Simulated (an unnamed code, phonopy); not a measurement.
# KF (Carobbiite, Fm-3m): thermal expansion from first principles, part 3 of 5

Aim: the lattice, expansion, heat capacity and bulk modulus of KF (Carobbiite) as it warms.

Measurements to reproduce:
- volume expansion coefficient 104.4 1e-6/K and heat capacity C_P per formula unit 49 J/mol/K near room temperature (given in “High-Throughput Prediction of Finite-Temperature Properties using the Quasi-Harmonic Approximation”, 2016, arXiv:1603.06924)
- volume expansion coefficient 95.1 1e-6/K near room temperature (given in “Descriptors for thermal expansion in solids”, 2017, arXiv:1701.03966)

unnamed code; DFT LDA, scalar-relativistic, plane waves, PAW.

So far. Step 5 (Relaxing to small residual forces and stress): The residual pressure is 3.7e-5 GPa, small enough for phonons. Step 6 (A new level, relaxed again): The residual pressure is 0.0035 GPa, small enough for phonons.

### 7. Phonons on strained cells, cutoff 550 eV, k-mesh 8×8×8

Thermal expansion follows from how the free energy of the vibrations (and of the electrons in a metal) changes with strain, so the program makes strained cells, their phonons and a fit in one run.

File input.yaml:

```yaml
crystal:
  lattice:
    - [0.0, 2.5810700738, 2.5810700738]
    - [2.5810700738, 0.0, 2.5810700738]
    - [2.5810700738, 2.5810700738, 0.0]
  atoms:
    - { symbol: K, position: [0.0, 0.0, 0.0] }
    - { symbol: F, position: [0.5, 0.5, 0.5] }
kpoints:
  mp_grid: { grid: [8, 8, 8] }
hamiltonian:
  xc: lda
scf:
  occupations: { method: fixed }
output:
  eigenvalues: true
basis:
  ecutwfc: 550.0
phonons:
  method: dfpt
  qmesh: [4, 4, 4]
  temperatures: { t_max: 800.0, t_step: 50 }
  thermal_expansion: {}
```

Started as:

```bash
> dft run input.yaml --threads 4 --pin off --max-ram 16384MiB --backend cpu --events-out ev --progress --plain --runs-dir out
```

Numbers of over 12 decimals in the logs are rounded to 6 here.

The program printed:

```text
[...]
Crystal: 2 atoms, lattice volume = 34.390 Å³
Basis set: ecut = 550 eV, 965 PW (Γ), exchange–correlation on 60×60×60 points (8 copies of the dense FFT grid, shifted against one another)
Bands: 12, of which v1, the nominal top of the filled ones, is band 8 counted from 1 (7 counted from 0)
Symmetry: 48 space group operations
[...]
k-points: 29 of 512
[...]
SCF iter   1: F=—  HF=-2292.807515 eV  |F-HF|=—  |Δ(HF+E_count)|=         —  Δρ=1.60e-2  dr2=6.64e-2  ethr=1.77e-3  ⟨swp⟩=4.3  Hψ=1893  notcnv=0  defer=47
[...]
SCF iter   8: F=-2292.786395 eV  HF=-2292.786395 eV  |F-HF|=1.46e-11  |Δ(HF+E_count)|=  3.26e-10  Δρ=2.81e-7  dr2=1.66e-11  ethr=1.00e-12  ⟨swp⟩=5.0  Hψ=2079  notcnv=0
SCF 1 converged in 8 iterations: F = -2292.786395 eV  dr2 = 1.66e-11
[...]
relax step   1: F+E_penalty+E_count = -2292.78639508 eV  Δ(F+E_penalty+E_count) = +0.000e0 eV  max|allowed force component| = 1.098e-28 eV/Å  Δτ_max = 0.0000 Å  (8 SCF iters, accepted)
SCF converged after 8 iterations
Free energy (F): -2292.786395 eV
[...]
Internal energy: -2292.786395 eV  (E = F + TS)
E sigma→0 (E₀):  -2292.786395 eV
Fermi energy:    1.777909 eV
[...]
--- Stress (GPa, compression-positive) ---
        0.003463       0.000000       0.000000
        0.000000       0.003463      -0.000000
        0.000000      -0.000000       0.003463
  P = ⅓ Tr σ = 0.0035 GPa (0.035 kbar)
--- Band table (eV; the first three rows and the last of 29) ---
  k-point 0: bands = [... 4 lower, -6.9725, 1.7779, 1.7779, 1.7779, 8.1457, 12.5743, 12.5743, 12.5743]
  k-point 1: bands = [... 4 lower, -6.9791, 1.6037, 1.7065, 1.7065, 8.6274, 12.2865, 12.8118, 12.8118]
  k-point 2: bands = [... 4 lower, -6.9947, 1.2392, 1.5388, 1.5388, 9.7879, 11.9373, 13.4093, 13.4093]
  k-point 28: bands = [... 4 lower, -7.0766, 1.2631, 1.6605, 1.6605, 11.5732, 11.5732, 13.4420, 15.7630]
── thermal expansion: 3 new cells, 3 in all ──
thermal expansion: relaxation of cell 2
thermal expansion: relaxation of cell 3
── thermal expansion: 2 new cells, 5 in all ──
thermal expansion: relaxation of cell 4
thermal expansion: lower-state search of cell 4
thermal expansion: phonons of cell 4
thermal expansion: relaxation of cell 5
thermal expansion: phonons of cell 5
── thermal expansion: 8 new cells, 13 in all ──
thermal expansion: relaxation of cell 6
thermal expansion: relaxation of cell 7
thermal expansion: relaxation of cell 8
thermal expansion: relaxation of cell 9
thermal expansion: relaxation of cell 10
thermal expansion: relaxation of cell 11
thermal expansion: relaxation of cell 12
thermal expansion: relaxation of cell 13
thermal expansion: phonons of cell 6
thermal expansion: phonons of cell 7
thermal expansion: phonons of cell 8
thermal expansion: phonons of cell 9
thermal expansion: phonons of cell 10
--- Relaxed structure (1 steps of the walk, 1 accepted, 0 SCFs on fresh bases) ---
  F+E_penalty+E_count = -2292.78639508 eV   max|allowed force component| = 1.098e-28 eV/Å
  atoms:
    - { symbol: K, position: [0.0, 0.0, 0.0] }
    - { symbol: F, position: [0.500000, 0.500000, 0.500000] }
--- Thermal expansion: 13 cells in 3 rounds, 0 GPa ---
  no lower state was reached at cell 4
  without vibrations: a 3.65028, b 3.65028, c 3.65028 Å, V 34.3925 Å³, B 43.71 GPa
  at 0 K: a 3.66478, b 3.66478, c 3.66478 Å, V 34.8040 Å³, B 41.90 GPa
  zero-point expansion: a +0.397, b +0.397, c +0.397, V +1.196 %
      T/K        a/Å        b/Å        c/Å       V/Å³ | expansion of a, b, c, V (1e-6/K)   | that of V in the mean from 25 °C | C_P, C_V (J/mol K of the cell) | B_T, B_S (GPa)
     0.00    3.66478    3.66478    3.66478    34.8040 |    0.00    0.00    0.00    0.00 |   57.92 |     0.000     0.000 |    41.90    41.90
   100.00    3.66701    3.66701    3.66701    34.8675 |   16.61   16.61   16.61   49.82 |   78.10 |    30.680    30.466 |    41.06    41.35
   200.00    3.67540    3.67540    3.67540    35.1075 |   27.16   27.16   27.16   81.48 |   88.62 |    44.675    43.582 |    38.92    39.90
   298.15    3.68612    3.68612    3.68612    35.4156 |   31.86   31.86   31.86   95.57 |       - |    49.087    46.963 |    36.57    38.23
   350.00    3.69241    3.69241    3.69241    35.5972 |   33.90   33.90   33.90  101.71 |   98.91 |    50.511    47.773 |    35.27    37.29
   450.00    3.70569    3.70569    3.70569    35.9825 |   37.94   37.94   37.94  113.83 |  105.42 |    52.757    48.638 |    32.60    35.36
   550.00    3.72064    3.72064    3.72064    36.4198 |   42.77   42.77   42.77  128.32 |  112.59 |    54.976    49.080 |    29.68    33.25
   650.00    3.73773    3.73773    3.73773    36.9241 |   49.28   49.28   49.28  147.83 |  121.06 |    57.681    49.335 |    26.42    30.89
   750.00    3.75790    3.75790    3.75790    37.5251 |   59.16   59.16   59.16  177.49 |  131.82 |    61.585    49.494 |    22.64    28.17
   800.00    3.76970    3.76970    3.76970    37.8795 |   66.60   66.60   66.60  199.79 |  138.63 |    64.458    49.553 |    20.46    26.62
  the static fit leaves 0.000 meV an atom of the energies and, of the stresses, 0.000 GPa of each cell's largest along a strain (root mean squares over the cells), whose Pulay part it has at -0.003 GPa
  vibrations' free energy: its fit leaves 0.0002 meV an atom at the most
  the electrons' free energy at temperature is not in it: every band gap is over 0.83 eV
  free energies summed between the sampled wave vectors
  estimated error of the fitted expansion in any direction: up to 1.095e-6/K, at 750 K (an estimate, not a bound: it was exceeded on models of known expansion)
  by sums over the sampled wave vectors an expansion of the volume parts by up to 1.05e-6/K
  by a static energy of one degree less an expansion of the volume parts by up to 0.90e-6/K
  band gaps on the cells' k-points are 5.670 to 6.542 eV
```

It took 8.5 min on 4 threads of Arm Neoverse V2, shared host; peak memory 0.95 GiB; 33 min of CPU time.

Numbers from this step:

```
pressure                                         : 0.003463 GPa
volume expansion coefficient at 298 K            : 95.57 1e-6/K
C_P at 298 K                                     : 24.54 J/mol-atom/K
entropy at 298 K                                 : 32.36 J/mol-atom/K
isothermal bulk modulus at 298 K                 : 36.57 GPa
Grüneisen parameter at 298 K                     : 1.587
volume at 298 K                                  : 17.71 Å³/atom
principal linear expansion coefficients at 298 K : 31.86, 31.86, 31.86 1e-6/K
```

Strained cells of the study; zero-point energy where phonons were solved; the pressures are stresses at a fixed cutoff and can carry an offset from the finite basis. Expansion cells, by row:

```
cell  |a| (Å)  |b| (Å)  |c| (Å)  V (Å³/atom)  E - E_lowest (meV/atom)  pressure, compression positive (GPa)  gap (eV)  zero-point energy (meV/atom)
   1     3.65     3.65     3.65        17.19                        0                                     0     6.368                             -
   2    3.679    3.679    3.679        17.61                      1.3                                -0.984     6.232                             -
   3    3.621    3.621    3.621        16.79                    1.382                                  1.11     6.508                             -
   4    3.651    3.651    3.651         17.2                        0                                -0.016     6.366                         33.04
   5    3.669    3.669    3.669        17.46                    0.536                                -0.644      6.28                         32.22
   6    3.677    3.677    3.677        17.57                    1.082                                -0.902     6.244                         31.87
   7    3.703    3.703    3.703        17.95                    4.182                                -1.695     6.125                          30.7
   8     3.73     3.73     3.73        18.34                     9.17                                -2.404      6.01                         29.55
   9    3.756    3.756    3.756        18.74                    15.92                                -3.033     5.898                          28.4
  10    3.783    3.783    3.783        19.15                    24.33                                -3.591     5.789                         27.26
  11    3.614    3.614    3.614        16.69                    2.123                                 1.392     6.542                             -
  12    3.632    3.632    3.632        16.95                    0.513                                 0.662     6.453                             -
  13    3.814    3.814    3.814        19.61                    35.51                                -4.135      5.67                             -
```

Quasi-harmonic; a, b, c are the run's own cell vectors. Expansion, by row:

```
T (K)  a (Å)  b (Å)  c (Å)  alpha (deg)  beta (deg)  gamma (deg)  cell volume (Å³/cell)  alpha_a (1e-6/K)  alpha_b (1e-6/K)  alpha_c (1e-6/K)  alpha_V (1e-6/K)  C_P (J/mol-atom/K)  C_V (J/mol-atom/K)  S (J/mol-atom/K)  B_T (GPa)  B_S (GPa)  Grueneisen  extrapolation  fit error (1e-6/K)
    0  3.665  3.665  3.665           60          60           60                   34.8                 0                 0                 0                 0                   0                   0                 0       41.9       41.9           -              0                   0
   50  3.665  3.665  3.665           60          60           60                  34.81              4.73              4.73              4.73             14.19               5.875               5.871             2.365      41.78      41.81       1.059              0                0.04
  100  3.667  3.667  3.667           60          60           60                  34.87             16.61             16.61             16.61             49.82               15.34               15.23             9.636      41.06      41.35        1.41              0                0.11
  150  3.671  3.671  3.671           60          60           60                  34.97             23.34             23.34             23.34             70.03               20.02               19.71             16.86      40.04      40.67       1.498              0                0.13
  200  3.675  3.675  3.675           60          60           60                  35.11             27.16             27.16             27.16             81.48               22.34               21.79             22.97      38.92       39.9       1.539              0                0.08
  250  3.681  3.681  3.681           60          60           60                  35.26             29.79             29.79             29.79             89.36               23.68               22.88             28.11      37.75      39.07       1.565              0                0.05
298.1  3.686  3.686  3.686           60          60           60                  35.42             31.86             31.86             31.86             95.57               24.54               23.48             32.36      36.57      38.23       1.587              0                0.16
  300  3.686  3.686  3.686           60          60           60                  35.42             31.93             31.93             31.93             95.79               24.57                23.5             32.51      36.53      38.19       1.588              0                0.17
  350  3.692  3.692  3.692           60          60           60                   35.6              33.9              33.9              33.9             101.7               25.25               23.89             36.35      35.27      37.29       1.609              0                0.25
  400  3.699  3.699  3.699           60          60           60                  35.78             35.87             35.87             35.87             107.6               25.84               24.14             39.76      33.96      36.34       1.631              0                0.25
  450  3.706  3.706  3.706           60          60           60                  35.98             37.94             37.94             37.94             113.8               26.38               24.32             42.84       32.6      35.36       1.653              0                0.16
  500  3.713  3.713  3.713           60          60           60                  36.19             40.21             40.21             40.21             120.6               26.92               24.45             45.64      31.17      34.33       1.677              0                 0.1
  550  3.721  3.721  3.721           60          60           60                  36.42             42.77             42.77             42.77             128.3               27.49               24.54             48.24      29.68      33.25       1.702              0                 0.3
  600  3.729  3.729  3.729           60          60           60                  36.66             45.74             45.74             45.74             137.2               28.12               24.61             50.65       28.1      32.11        1.73              0                 0.4
  650  3.738  3.738  3.738           60          60           60                  36.92             49.28             49.28             49.28             147.8               28.84               24.67             52.93      26.42      30.89       1.761              0                0.22
  700  3.747  3.747  3.747           60          60           60                  37.21             53.62             53.62             53.62             160.9               29.71               24.71              55.1      24.61      29.59       1.795              0                0.52
  750  3.758  3.758  3.758           60          60           60                  37.53             59.16             59.16             59.16             177.5               30.79               24.75             57.19      22.64      28.17       1.835              0                1.09
  800   3.77   3.77   3.77           60          60           60                  37.88              66.6              66.6              66.6             199.8               32.23               24.78             59.22      20.46      26.62       1.882              0                 0.6
```

The expansion coefficient by temperature; values in 1e-6/K:

| temperature (K) | volume | principal 1 |
| --- | --- | --- |
| 0 | 0 | 0 |
| 50 | 14.2 | 4.73 |
| 100 | 49.8 | 16.6 |
| 150 | 70.0 | 23.3 |
| 200 | 81.5 | 27.2 |
| 250 | 89.4 | 29.8 |
| 298 | 95.6 | 31.9 |
| 300 | 95.8 | 31.9 |
| 350 | 102 | 33.9 |
| 400 | 108 | 35.9 |
| 450 | 114 | 37.9 |
| 500 | 121 | 40.2 |
| 550 | 128 | 42.8 |
| 600 | 137 | 45.7 |
| 650 | 148 | 49.3 |
| 700 | 161 | 53.6 |
| 750 | 177 | 59.2 |
| 800 | 200 | 66.6 |

At 298 K the volume expansion is 95.6 × 10⁻⁶/K and B_T is 36.6 GPa.

### 8. Quasi-harmonic fit by phonopy

This step: DFT LDA, scalar-relativistic, plane waves, PAW (phonopy 4.10.0).

Numbers from this step:

- volume expansion coefficient at 300 K: 95.6 1e-6/K
- isothermal bulk modulus at 300 K: 36.53 GPa
- C_P at 300 K: 24.64 J/mol-atom/K
- Grüneisen parameter at 300 K: 1.585

Table of energy (each curve on its own zero) by volume; values in meV/atom:

```csv
volume (Å³/atom),static,F at 0 K,F at 300 K,F at 800 K
17.201,0,2.61,6.49,16.4
17.460,0.54,2.32,5.13,12.2
17.574,1.08,2.51,4.83,10.6
17.954,4.18,4.45,5.08,6.52
18.343,9.17,8.28,7.09,3.95
18.741,15.9,13.9,10.7,2.75
19.147,24.3,21.1,15.9,2.76
```

Phonopy-qha, vinet fit of F(V) at each temperature. Qha vinet, by row:

```
T (K)  fitted volume (Å³/atom)  alpha_V (1e-6/K)  B_T (GPa)  C_P (J/mol-atom/K)  Grueneisen
  100                    17.43             47.03      41.07               14.94       1.331
  150                    17.49             68.55      40.07               20.02       1.468
  200                    17.55             80.79      38.95               22.42       1.527
  250                    17.63             88.99      37.77               23.76        1.56
  300                    17.71              95.6      36.53               24.64       1.585
  350                     17.8             101.7      35.24               25.32       1.608
  400                    17.89             107.8       33.9               25.89       1.631
  450                    17.99             114.2      32.51               26.43       1.654
  500                     18.1             121.2      31.06               26.96       1.679
  550                    18.21             129.2      29.56               27.54       1.706
  600                    18.33             138.2      27.99               28.17       1.735
  650                    18.46             148.8      26.36               28.89       1.768
  700                    18.61             161.3      24.66               29.74       1.803
  750                    18.76             176.4      22.89               30.77       1.843
```

Table of volume expansion coefficient by temperature; values in 1e-6/K:

| temperature (K) | phonopy-qha, Vinet | unnamed code's own study |
| --- | --- | --- |
| 100 | 47.0 | 49.8 |
| 150 | 68.5 | 70.0 |
| 200 | 80.8 | 81.5 |
| 250 | 89.0 | 89.4 |
| 300 | 95.6 | 95.8 |
| 350 | 102 | 102 |
| 400 | 108 | 108 |
| 450 | 114 | 114 |
| 500 | 121 | 121 |
| 550 | 129 | 128 |
| 600 | 138 | 137 |
| 650 | 149 | 148 |
| 700 | 161 | 161 |
| 750 | 176 | 177 |

The fit gives a volume expansion of 95.6 × 10⁻⁶/K at 300 K, against 95.6 at 298 K from the study itself, whose static fit uses more cells.

(Part 3 of 5 ends here.)

[Logs are printed without paths, hosts, clocks, repeated set-up lines and the standing remarks that a program may print on its own settings, such as how far it seeks lower states.]

[Hosts, paths, dates, database ids (printed as entryN), source tags and the programs' standing remarks are cut or masked in the printed files.]

[A step with changed settings may run another functional than the one named; its input shows which.]
